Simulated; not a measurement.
**The substitutional impurity Be_Ga in GaN (P6_3mc) at charge −1**

One charge state (−1) of a substitutional impurity in GaN (P6_3mc), run in a cell of 72 host atoms with 1 Ga taken out and 1 Be put in.

Method: plane-wave PAW DFT, r2SCAN; relaxation and single points of a defect supercell at fixed charge in a uniform background.

## 1. Starting point

The cell holds 72 atoms: 35 Ga, 36 N and 1 Be. Its edges and angles: a = 9.550 Å, b = 9.550 Å, c = 10.368 Å, α = 90.0°, β = 90.0°, γ = 120.0°. It derives from GaN (space group P6_3mc). Nearest the centre at fractional (0.444, 0.556, 0.500): Be34 at 0.00 Å, N11 at 1.95 Å, N43 at 1.95 Å, N35 at 1.95 Å, N40 at 1.95 Å, Ga9 at 3.18 Å, Ga13 at 3.18 Å, Ga41 at 3.18 Å. The cell carries charge −1.

Coordinates:

```xyz
72
Lattice="9.5498 0.0000 0.0000 -4.7749 8.2704 0.0000 0.0000 0.0000 10.3677" Properties=species:S:1:pos:R:3 pbc="T T T"
Ga    1.5916    0.9189    2.5873
Ga    0.0000    1.8379    5.1792
N     1.5916    0.9189    4.5405
N     0.0000    1.8379    1.9486
Ga    1.5916    0.9189    7.7711
Ga    0.0000    1.8379   10.3630
N     1.5916    0.9189    9.7243
N     0.0000    1.8379    7.1324
Ga    0.0000    3.6757    2.5873
Ga   -1.5916    4.5947    5.1792
N     0.0000    3.6757    4.5405
N    -1.5916    4.5947    1.9486
Ga    0.0000    3.6757    7.7711
Ga   -1.5916    4.5947   10.3630
N     0.0000    3.6757    9.7243
N    -1.5916    4.5947    7.1324
Ga   -1.5916    6.4325    2.5873
Ga   -3.1833    7.3515    5.1792
N    -1.5916    6.4325    4.5405
N    -3.1833    7.3515    1.9486
Ga   -1.5916    6.4325    7.7711
Ga   -3.1833    7.3515   10.3630
N    -1.5916    6.4325    9.7243
N    -3.1833    7.3515    7.1324
Ga    4.7749    0.9189    2.5873
Ga    3.1833    1.8379    5.1792
N     4.7749    0.9189    4.5405
N     3.1833    1.8379    1.9486
Ga    4.7749    0.9189    7.7711
Ga    3.1833    1.8379   10.3630
N     4.7749    0.9189    9.7243
N     3.1833    1.8379    7.1324
Ga    3.1833    3.6757    2.5873
Be    1.5916    4.5947    5.1792
N     3.1833    3.6757    4.5405
N     1.5916    4.5947    1.9486
Ga    3.1833    3.6757    7.7711
Ga    1.5916    4.5947   10.3630
N     3.1833    3.6757    9.7243
N     1.5916    4.5947    7.1324
Ga    1.5916    6.4325    2.5873
Ga    0.0000    7.3515    5.1792
N     1.5916    6.4325    4.5405
N     0.0000    7.3515    1.9486
Ga    1.5916    6.4325    7.7711
Ga    0.0000    7.3515   10.3630
N     1.5916    6.4325    9.7243
N     0.0000    7.3515    7.1324
Ga    7.9582    0.9189    2.5873
Ga    6.3665    1.8379    5.1792
N     7.9582    0.9189    4.5405
N     6.3665    1.8379    1.9486
Ga    7.9582    0.9189    7.7711
Ga    6.3665    1.8379   10.3630
N     7.9582    0.9189    9.7243
N     6.3665    1.8379    7.1324
Ga    6.3665    3.6757    2.5873
Ga    4.7749    4.5947    5.1792
N     6.3665    3.6757    4.5405
N     4.7749    4.5947    1.9486
Ga    6.3665    3.6757    7.7711
Ga    4.7749    4.5947   10.3630
N     6.3665    3.6757    9.7243
N     4.7749    4.5947    7.1324
Ga    4.7749    6.4325    2.5873
Ga    3.1833    7.3515    5.1792
N     4.7749    6.4325    4.5405
N     3.1833    7.3515    1.9486
Ga    4.7749    6.4325    7.7711
Ga    3.1833    7.3515   10.3630
N     4.7749    6.4325    9.7243
N     3.1833    7.3515    7.1324
```

Screening for the image-charge correction: ε∞ = (5.83, 5.83, 6.02), ε0 = (10.10, 10.10, 11.19), computed on the host (DFPT, PBEsol, on the r2SCAN cell), and a cell off the functional's own equilibrium shifts the ionic part.

The cell's shortest repeat is 9.5 Å.

## 2. Relaxing the atoms, r2SCAN

Random displacements of about 0.05 Å break the site symmetry at the start, so that the relaxation can reach a distorted minimum if there is one. Forces are taken at one point at (¼, ¼, ¼). The cell holds 1 electron more than the neutral one, with a uniform background that keeps it neutral on the whole.

Contents of qm1.relax/input.yaml:

```yaml
crystal:
  lattice:
    - [9.54981763, 0.0, 0.0]
    - [-4.77490882, 8.27038467, 0.0]
    - [0.0, 0.0, 10.36766323]
  atoms:
    - { symbol: Ga, position: [0.22222222, 0.11111111, 0.24955312] }
    - { symbol: Ga, position: [0.11111111, 0.22222222, 0.49955312] }
    - { symbol: "N", position: [0.22222222, 0.11111111, 0.43794688] }
    - { symbol: "N", position: [0.11111111, 0.22222222, 0.18794688] }
    - { symbol: Ga, position: [0.22222222, 0.11111111, 0.74955312] }
    - { symbol: Ga, position: [0.11111111, 0.22222222, 0.99955312] }
    - { symbol: "N", position: [0.22222222, 0.11111111, 0.93794688] }
    - { symbol: "N", position: [0.11111111, 0.22222222, 0.68794688] }
    - { symbol: Ga, position: [0.22222222, 0.44444444, 0.24955312] }
    - { symbol: Ga, position: [0.11111111, 0.55555556, 0.49955312] }
    - { symbol: "N", position: [0.22222222, 0.44444444, 0.43794688] }
    - { symbol: "N", position: [0.11111111, 0.55555556, 0.18794688] }
    - { symbol: Ga, position: [0.22222222, 0.44444444, 0.74955312] }
    - { symbol: Ga, position: [0.11111111, 0.55555556, 0.99955312] }
    - { symbol: "N", position: [0.22222222, 0.44444444, 0.93794688] }
    - { symbol: "N", position: [0.11111111, 0.55555556, 0.68794688] }
    - { symbol: Ga, position: [0.22222222, 0.77777778, 0.24955312] }
    - { symbol: Ga, position: [0.11111111, 0.88888889, 0.49955312] }
    - { symbol: "N", position: [0.22222222, 0.77777778, 0.43794688] }
    - { symbol: "N", position: [0.11111111, 0.88888889, 0.18794688] }
    - { symbol: Ga, position: [0.22222222, 0.77777778, 0.74955312] }
    - { symbol: Ga, position: [0.11111111, 0.88888889, 0.99955312] }
    - { symbol: "N", position: [0.22222222, 0.77777778, 0.93794688] }
    - { symbol: "N", position: [0.11111111, 0.88888889, 0.68794688] }
    - { symbol: Ga, position: [0.55555556, 0.11111111, 0.24955312] }
    - { symbol: Ga, position: [0.44444444, 0.22222222, 0.49955312] }
    - { symbol: "N", position: [0.55555556, 0.11111111, 0.43794688] }
    - { symbol: "N", position: [0.44444444, 0.22222222, 0.18794688] }
    - { symbol: Ga, position: [0.55555556, 0.11111111, 0.74955312] }
    - { symbol: Ga, position: [0.44444444, 0.22222222, 0.99955312] }
    - { symbol: "N", position: [0.55555556, 0.11111111, 0.93794688] }
    - { symbol: "N", position: [0.44444444, 0.22222222, 0.68794688] }
    - { symbol: Ga, position: [0.55555556, 0.44444444, 0.24955312] }
    - { symbol: Be, position: [0.44444444, 0.55555556, 0.49955312] }
    - { symbol: "N", position: [0.55555556, 0.44444444, 0.43794688] }
    - { symbol: "N", position: [0.44444444, 0.55555556, 0.18794688] }
    - { symbol: Ga, position: [0.55555556, 0.44444444, 0.74955312] }
    - { symbol: Ga, position: [0.44444444, 0.55555556, 0.99955312] }
    - { symbol: "N", position: [0.55555556, 0.44444444, 0.93794688] }
    - { symbol: "N", position: [0.44444444, 0.55555556, 0.68794688] }
    - { symbol: Ga, position: [0.55555556, 0.77777778, 0.24955312] }
    - { symbol: Ga, position: [0.44444444, 0.88888889, 0.49955312] }
    - { symbol: "N", position: [0.55555556, 0.77777778, 0.43794688] }
    - { symbol: "N", position: [0.44444444, 0.88888889, 0.18794688] }
    - { symbol: Ga, position: [0.55555556, 0.77777778, 0.74955312] }
    - { symbol: Ga, position: [0.44444444, 0.88888889, 0.99955312] }
    - { symbol: "N", position: [0.55555556, 0.77777778, 0.93794688] }
    - { symbol: "N", position: [0.44444444, 0.88888889, 0.68794688] }
    - { symbol: Ga, position: [0.88888889, 0.11111111, 0.24955312] }
    - { symbol: Ga, position: [0.77777778, 0.22222222, 0.49955312] }
    - { symbol: "N", position: [0.88888889, 0.11111111, 0.43794688] }
    - { symbol: "N", position: [0.77777778, 0.22222222, 0.18794688] }
    - { symbol: Ga, position: [0.88888889, 0.11111111, 0.74955312] }
    - { symbol: Ga, position: [0.77777778, 0.22222222, 0.99955312] }
    - { symbol: "N", position: [0.88888889, 0.11111111, 0.93794688] }
    - { symbol: "N", position: [0.77777778, 0.22222222, 0.68794688] }
    - { symbol: Ga, position: [0.88888889, 0.44444444, 0.24955312] }
    - { symbol: Ga, position: [0.77777778, 0.55555556, 0.49955312] }
    - { symbol: "N", position: [0.88888889, 0.44444444, 0.43794688] }
    - { symbol: "N", position: [0.77777778, 0.55555556, 0.18794688] }
    - { symbol: Ga, position: [0.88888889, 0.44444444, 0.74955312] }
    - { symbol: Ga, position: [0.77777778, 0.55555556, 0.99955312] }
    - { symbol: "N", position: [0.88888889, 0.44444444, 0.93794688] }
    - { symbol: "N", position: [0.77777778, 0.55555556, 0.68794688] }
    - { symbol: Ga, position: [0.88888889, 0.77777778, 0.24955312] }
    - { symbol: Ga, position: [0.77777778, 0.88888889, 0.49955312] }
    - { symbol: "N", position: [0.88888889, 0.77777778, 0.43794688] }
    - { symbol: "N", position: [0.77777778, 0.88888889, 0.18794688] }
    - { symbol: Ga, position: [0.88888889, 0.77777778, 0.74955312] }
    - { symbol: Ga, position: [0.77777778, 0.88888889, 0.99955312] }
    - { symbol: "N", position: [0.88888889, 0.77777778, 0.93794688] }
    - { symbol: "N", position: [0.77777778, 0.88888889, 0.68794688] }
  host:
    repeats: [3, 3, 2]
    atoms:
      - { symbol: Ga, position: [0.66666667, 0.33333333, 0.49910624] }
      - { symbol: Ga, position: [0.33333333, 0.66666667, 0.99910624] }
      - { symbol: "N", position: [0.66666667, 0.33333333, 0.87589376] }
      - { symbol: "N", position: [0.33333333, 0.66666667, 0.37589376] }
total_charge: -1
basis:
  ecutwfc: 500
  xc_grid: 2
hamiltonian:
  xc: r2scan
  pseudopotentials: { kind: paw, paw: { folder: soft_1 } }
kpoints:
  mp_grid: { grid: [1, 1, 1], shift: [0.25, 0.25, 0.25] }
scf:
  occupations: { method: fixed }
  max_iter: 60
output:
  forces: true
  charged_corrections:
    epsilon: [5.83, 5.83, 6.02]
    static_epsilon: [10.1, 10.1, 11.19]
    defect_position: [0.444444, 0.555556, 0.499553]
relax:
  f_tol: 0.02
  max_steps: 80
  random_displacement: { amplitude: 0.05, seed: 154 }
checkpoint:
  write: "../qm1.relax.run"
  compress: false
  write_wavefunctions: true
  write_every: 100000
```

Run with:

```sh
$ dft run input.yaml --threads 4 --pin off --max-ram 15073MiB --backend cpu --events-out ev --progress --plain --runs-dir out
```

Numbers of over 12 decimals in the logs are rounded to 6 here.

The log of the run:

```text
[... repeated set-up lines and file paths are left out, and long positions are rounded to six places ...]
Engine: dft, aarch64-unknown-linux-gnu
Pseudopotentials: kind: paw
Pseudopotential: Ga, paw, valence charge 13, recommended cutoff 500 eV (meta_gga), soft_1/Ga.paw
Pseudopotential: N, paw, valence charge 5, recommended cutoff 500 eV (meta_gga), soft_1/N.paw
Pseudopotential: Be, paw, valence charge 2, recommended cutoff 500 eV (meta_gga), soft_1/Be.paw
Functional definition: r2SCAN
  parameter k0 = 0.174
  parameter k1 = 0.065
  parameter a1 = 4.9479
  exchange = r2scan_x(k0 = k0, k1 = k1, a1 = a1)
  correlation = r2scan_c
Crystal: 72 atoms, lattice volume = 818.845 Å³
Basis set: ecut = 500 eV, 20899 PW (Γ), exchange–correlation on 144×144×160 points (8 copies of the dense FFT grid, shifted against one another)
Bands: 391, of which v1, the nominal top of the filled ones, is band 319 counted from 1 (318 counted from 0)
Symmetry: 1 space group operations
k-points: 1
Non-local potential: Ga, projectors of the file, l = 0: 2, l = 1: 2, l = 2: 3, l = 3: 1
Non-local potential: N, projectors of the file, l = 0: 2, l = 1: 2, l = 2: 1
Non-local potential: Be, projectors of the file, l = 0: 2, l = 1: 2, l = 2: 1
PAW form: soft (Blöchl's): semilocal exchange-correlation on the pseudo side does not see the compensation charge
PAW frozen core: Ga, regenerated for the run's functional (the file was generated under x = pbe(κ = 0.804, μ = 0.219515), c = pbe(β = 0.066725))
PAW frozen core: N, regenerated for the run's functional (the file was generated under x = pbe(κ = 0.804, μ = 0.219515), c = pbe(β = 0.066725))
PAW frozen core: Be, regenerated for the run's functional (the file was generated under x = pbe(κ = 0.804, μ = 0.219515), c = pbe(β = 0.066725))
PAW one-centre angular grid: Ga, 590 points (default); XC on 160 Gauss nodes
PAW one-centre angular grid: N, 302 points (default); XC on 160 Gauss nodes
PAW one-centre angular grid: Be, 302 points (default); XC on 224 Gauss nodes
Initial density: superposition of atomic densities (chi_scale 0.1, normalization cell, long waves kept (reshape's long-wave potential 0.14 eV rms))
Initial wavefunctions: pseudopotential atomic-orbital guess
Functional: x = r2scan, c = r2scan; τ floored in thin density (d = 2e-4 eV/Å³)
SCF iter   1: F=—  HF=-146657.014278 eV  |F-HF|=—  |Δ(HF+E_count)|=         —  Δρ=1.11e-1  dr2=8.44e1  dr2_τ=1.02e1  ethr=3.10e-3  ⟨swp⟩=4.0  Hψ=1022  notcnv=0  defer=68
preconditioner: auto → Resta (q_TF=auto, 2.617 Å⁻¹)  ε∞=4.4  [insulator: Δε(μ)=4.344 eV  Ē_g=17.755 eV  n_scr=236 (ndim 8)  ℏωp=32.8 eV  f_vac=0.000  ε∞_Penn≈4.4]
SCF iter   2: F=—  HF=-146640.465887 eV  |F-HF|=—  |Δ(HF+E_count)|=    1.65e1  Δρ=4.99e-2  dr2=1.14e1  dr2_τ=1.31e0  ethr=3.10e-3  ⟨swp⟩=3.0  Hψ=753  notcnv=0  defer=69
SCF iter   3: F=—  HF=-146642.158842 eV  |F-HF|=—  |Δ(HF+E_count)|=    1.69e0  Δρ=1.76e-2  dr2=1.90e0  dr2_τ=1.30e-1  ethr=1.79e-3  ⟨swp⟩=2.0  Hψ=328  notcnv=0  defer=69
SCF iter   4: F=—  HF=-146642.116369 eV  |F-HF|=—  |Δ(HF+E_count)|=   4.25e-2  Δρ=3.09e-3  dr2=6.55e-2  dr2_τ=4.30e-3  ethr=2.97e-4  ⟨swp⟩=2.0  Hψ=426  notcnv=0  defer=69
SCF iter   5: F=—  HF=-146642.155476 eV  |F-HF|=—  |Δ(HF+E_count)|=   3.91e-2  Δρ=2.45e-3  dr2=2.72e-2  dr2_τ=1.04e-3  ethr=1.03e-5  ⟨swp⟩=2.0  Hψ=645  notcnv=0  defer=70
SCF iter   6: F=—  HF=-146642.136551 eV  |F-HF|=—  |Δ(HF+E_count)|=   1.89e-2  Δρ=3.31e-4  dr2=1.06e-3  dr2_τ=5.21e-5  ethr=4.27e-6  ⟨swp⟩=2.0  Hψ=646  notcnv=0  defer=70
SCF iter   7: F=—  HF=-146642.137271 eV  |F-HF|=—  |Δ(HF+E_count)|=   7.20e-4  Δρ=1.42e-4  dr2=1.63e-4  dr2_τ=2.36e-5  ethr=1.66e-7  ⟨swp⟩=2.0  Hψ=695  notcnv=0  defer=69
SCF iter   8: F=—  HF=-146642.137277 eV  |F-HF|=—  |Δ(HF+E_count)|=   6.76e-6  Δρ=5.46e-5  dr2=2.38e-5  dr2_τ=1.75e-6  ethr=2.55e-8  ⟨swp⟩=2.0  Hψ=643  notcnv=0  defer=69
SCF iter   9: F=-146642.137280 eV  HF=-146642.137281 eV  |F-HF|=1.15e-6  |Δ(HF+E_count)|=   3.88e-6  Δρ=1.82e-5  dr2=2.80e-6  dr2_τ=2.21e-7  ethr=1.57e-9  ⟨swp⟩=4.0  Hψ=1064  notcnv=0
SCF 1 converged in 9 iterations: F = -146642.137280 eV  dr2 = 2.80e-6
  greatest PAW one-centre occupation: 0.994 electrons in one spin orbital (limit 2), on the Ga atom at site 57 (counted from 0), in its partial waves of l = 2
relax step   1: F+E_penalty+E_count = -146642.13728021 eV  Δ(F+E_penalty+E_count) = +0.000e0 eV  max|allowed force component| = 1.820e0 eV/Å  Δτ_max = 0.0000 Å  (9 SCF iters, dr2 threshold 1.00e-5 eV, accepted)
[... the SCF cycles and remarks between the steps are left out from here to the last step ...]
relax step   2: F+E_penalty+E_count = -146643.74262310 eV  Δ(F+E_penalty+E_count) = -1.605e0 eV  max|allowed force component| = 8.296e-1 eV/Å  Δτ_max = 0.1072 Å  (6 SCF iters, dr2 threshold 1.00e-4 eV, accepted)
relax step   3: F+E_penalty+E_count = -146644.24858234 eV  Δ(F+E_penalty+E_count) = -5.060e-1 eV  max|allowed force component| = 6.155e-2 eV/Å  Δτ_max = 0.0488 Å  (6 SCF iters, dr2 threshold 4.30e-5 eV, accepted)
relax step   4: F+E_penalty+E_count = -146644.24856882 eV  Δ(F+E_penalty+E_count) = +1.351e-5 eV  max|allowed force component| = 7.589e-2 eV/Å  Δτ_max = 0.0104 Å  (7 SCF iters, rejected (line search))
relax step   5: F+E_penalty+E_count = -146644.24859380 eV  Δ(F+E_penalty+E_count) = -1.146e-5 eV  max|allowed force component| = 6.145e-2 eV/Å  Δτ_max = 0.0000 Å  (6 SCF iters, accepted)
relax step   6: F+E_penalty+E_count = -146644.24857882 eV  Δ(F+E_penalty+E_count) = +1.497e-5 eV  max|allowed force component| = 7.518e-2 eV/Å  Δτ_max = 0.0103 Å  (6 SCF iters, rejected (line search))
SCF iter   1: F=—  HF=-146644.249473 eV  |F-HF|=—  |Δ(HF+E_count)|=         —  Δρ=6.30e-4  dr2=1.34e-3  dr2_τ=4.86e-3  ethr=1.81e-6  ⟨swp⟩=4.0  Hψ=881  notcnv=0  defer=70
SCF iter   2: F=—  HF=-146644.250367 eV  |F-HF|=—  |Δ(HF+E_count)|=   8.94e-4  Δρ=3.26e-4  dr2=3.37e-4  dr2_τ=1.21e-5  ethr=2.11e-7  ⟨swp⟩=2.0  Hψ=745  notcnv=0  defer=70
SCF iter   3: F=—  HF=-146644.250368 eV  |F-HF|=—  |Δ(HF+E_count)|=   1.55e-6  Δρ=7.23e-5  dr2=3.91e-5  dr2_τ=6.47e-6  ethr=5.28e-8  ⟨swp⟩=2.0  Hψ=612  notcnv=0  defer=66
SCF iter   4: F=—  HF=-146644.250883 eV  |F-HF|=—  |Δ(HF+E_count)|=   5.14e-4  Δρ=2.42e-5  dr2=4.39e-6  dr2_τ=5.91e-7  ethr=6.12e-9  ⟨swp⟩=2.0  Hψ=613  notcnv=0  defer=66
SCF iter   5: F=—  HF=-146644.250884 eV  |F-HF|=—  |Δ(HF+E_count)|=   7.86e-7  Δρ=8.19e-6  dr2=6.34e-7  dr2_τ=3.40e-8  ethr=6.88e-10  ⟨swp⟩=2.0  Hψ=641  notcnv=0  defer=66
SCF iter   6: F=-146644.250884 eV  HF=-146644.250884 eV  |F-HF|=6.63e-8  |Δ(HF+E_count)|=   7.22e-8  Δρ=3.19e-6  dr2=7.95e-8  dr2_τ=6.28e-9  ethr=1.57e-11  ⟨swp⟩=4.0  Hψ=1318  notcnv=0
SCF 7 converged in 6 iterations: F = -146644.250884 eV  dr2 = 7.95e-8
relax step   7: F+E_penalty+E_count = -146644.25088356 eV  Δ(F+E_penalty+E_count) = -2.290e-3 eV  max|allowed force component| = 1.062e-2 eV/Å  Δτ_max = 0.0050 Å  (6 SCF iters, accepted)
NSCF: frozen V_eff on 1 k-points
the band table was solved once a step of the walk had ended and its energy, with any forces and stress, was formed, with the checks that follow a solve (1550 applications of the Hamiltonian). They found nothing against the state; [...]
iter 1 solved again at ethr=1.24e-11 eV; its pass at ethr=3.10e-3 eV (dr2=7.94e-8 eV) is discarded
SCF iter   1: F=—  HF=-146644.250884 eV  |F-HF|=—  |Δ(HF+E_count)|=         —  Δρ=3.19e-6  dr2=7.95e-8  dr2_τ=6.28e-9  ethr=1.24e-11  ⟨swp⟩=1.0  Hψ=1086  notcnv=0
SCF iter   2: F=-146644.250884 eV  HF=-146644.250884 eV  |F-HF|=4.19e-9  |Δ(HF+E_count)|=   1.74e-8  Δρ=1.41e-6  dr2=1.80e-8  dr2_τ=1.16e-9  ethr=1.24e-11  ⟨swp⟩=3.0  Hψ=1033  notcnv=0
SCF 8 converged in 2 iterations: F = -146644.250884 eV  dr2 = 1.80e-8
NSCF: frozen V_eff on 1 k-points
the band table was solved once a step of the walk had ended and its energy, with any forces and stress, was formed, with the checks that follow a solve (1117 applications of the Hamiltonian). They found nothing against the state; [...]
SCF converged after 2 iterations
Free energy (F): -146644.250884 eV
Harris-Foulkes:  -146644.250884 eV  (|F-HF|=4.19e-9)
Internal energy: -146644.250884 eV  (E = F + TS)
E sigma→0 (E₀):  -146644.250884 eV
Fermi energy:    9.018172 eV
--- Per-component energies (eV) ---
  E_band       = -621.404769
  E_kinetic    = 8567.455513
  E_local      = -50570.540399  (includes V_loc(G=0)·N_el)
  E_nonlocal   = -1818.759647
  E_hartree    = 31894.053737
  E_xc         = -4140.660402
  E_vxc        = -5017.178193  (∫ρ·V_xc dr)
  E_paw        = -75138.533855  (= ΣΔE_a)
  E_vpaw       = -15844.316018  (= ΣTr[D̂ρ^β])
  E_aug_tail   = 0.000752  (compensation charges beyond the density's cutoff)
  E_vtau       = 273.825973  (kinetic-family band-sum trace: ∫τ·v_τ [+ j·A + Jᵃ·Aᵃ] dr)
  E_ewald      = -55413.332936
  E_core_change = -23.933647  (= ΣΔE_core)
  E_smearing   = -0.000000  (= −TS)
  E_closure    = 0.000000  (closes the sum)
  E_deformation_potential = -17.892882  (in the stress; not in F)
  Σ components = -146644.250884   (vs F -146644.250884, Δ=0.00e0)
--- Forces (eV/Å), atoms counted from 1 ---
  atom   1  Ga    -0.00366616    -0.00021823    -0.00722091
  atom   2  Ga    -0.00898178    -0.00325719     0.00230382
  [... 6 atoms left out ...]
  atom   9  Ga    -0.00366263    -0.00167900    -0.00174727
  [... 1 atom left out ...]
  atom  11  N     -0.00094623     0.00133349     0.00107970
  [... 1 atom left out ...]
  atom  13  Ga     0.00442591     0.00447881    -0.00599519
  [... 19 atoms left out ...]
  atom  33  Ga     0.00039013    -0.00472991     0.00131208
  atom  34  Be    -0.00641134     0.00286954    -0.00625592
  atom  35  N      0.01042933    -0.00028804    -0.00766805
  [... 4 atoms left out ...]
  atom  40  N     -0.00216641    -0.00208592     0.00801250
  atom  41  Ga    -0.00052215    -0.00769020     0.00010016
  [... 1 atom left out ...]
  atom  43  N      0.00038221     0.00398542     0.00170234
  [... 1 atom left out ...]
  atom  45  Ga     0.00004440     0.00232665    -0.00522565
  [... 27 atoms left out ...]
  max |Σ_I F_I| component: 1.01e-2 eV/Å
--- Charged-cell corrections in eV (Makov–Payne, q = -1.000 e, ε = [10.100, 10.100, 11.190]) ---
  F (periodic)     = -146644.250884  (uncorrected; the corrections below are reported, never added to it)
  E_corr1          = +0.209877  (monopole, q²α_M/2ε̄L, of the cell on which ε is isotropic)
  F Makov-Payne    = -146644.041007  (F + E_corr1; no measured alignment; for a localised charge, not one spread in a band: unchecked)
  no potential alignment in this run, which stands beside a crystal: run the host's input off dft write-host-input, and read the two finished runs by dft place-levels (neither reads a slab, a wire or a sheet, whose cell leaves a vacuum)
--- Band table (eV) ---
  k-point 0: bands = ["-7.2840", "-7.0937", "-7.0408", "-6.9876", [... 383 left out ...] "18.3249", "18.4689", "18.6663", "18.7176"]
--- Relaxed structure (7 steps of the walk, 5 accepted, 0 SCFs on fresh bases) ---
  F+E_penalty+E_count = -146644.25088356 eV   max|allowed force component| = 1.062e-2 eV/Å
  atoms:
    - { symbol: Ga, position: [0.222549, 0.111415, 0.250212] }
    - { symbol: Ga, position: [0.115422, 0.227929, 0.498963] }
    [... 6 atoms left out ...]
    - { symbol: Ga, position: [0.225856, 0.446157, 0.255173] }
    [... 1 atom left out ...]
    - { symbol: N, position: [0.235094, 0.451645, 0.442122] }
    [... 1 atom left out ...]
    - { symbol: Ga, position: [0.227089, 0.446700, 0.745173] }
    [... 19 atoms left out ...]
    - { symbol: Ga, position: [0.553945, 0.445993, 0.255148] }
    - { symbol: Be, position: [0.444557, 0.555400, 0.500844] }
    - { symbol: N, position: [0.548935, 0.450829, 0.442242] }
    [... 4 atoms left out ...]
    - { symbol: N, position: [0.444621, 0.555273, 0.677196] }
    - { symbol: Ga, position: [0.553756, 0.774102, 0.255189] }
    [... 1 atom left out ...]
    - { symbol: N, position: [0.548221, 0.764762, 0.442145] }
    [... 1 atom left out ...]
    - { symbol: Ga, position: [0.553186, 0.772789, 0.745142] }
    [... 27 atoms left out ...]
```

Elapsed: 3.8 min, on 4 threads of Arm Neoverse V1, shared host; peak memory 2.8 GiB; 15 min of CPU time.

(Part 1 of 2 ends here.)

[Logs are printed without paths, hosts, clocks, repeated set-up lines and the standing remarks that a program may print on its own settings, such as how far it seeks lower states.]

[Hosts, paths, dates, database ids (printed as entryN), source tags and the programs' standing remarks are cut or masked in the printed files.]

[A defect's name tells the site on which it was built; relaxed atoms can leave that site.]

[For some hosts the program warned that the k-mesh of the response run may be too coarse for force constants and the static dielectric constant; such warnings are not shown here.]
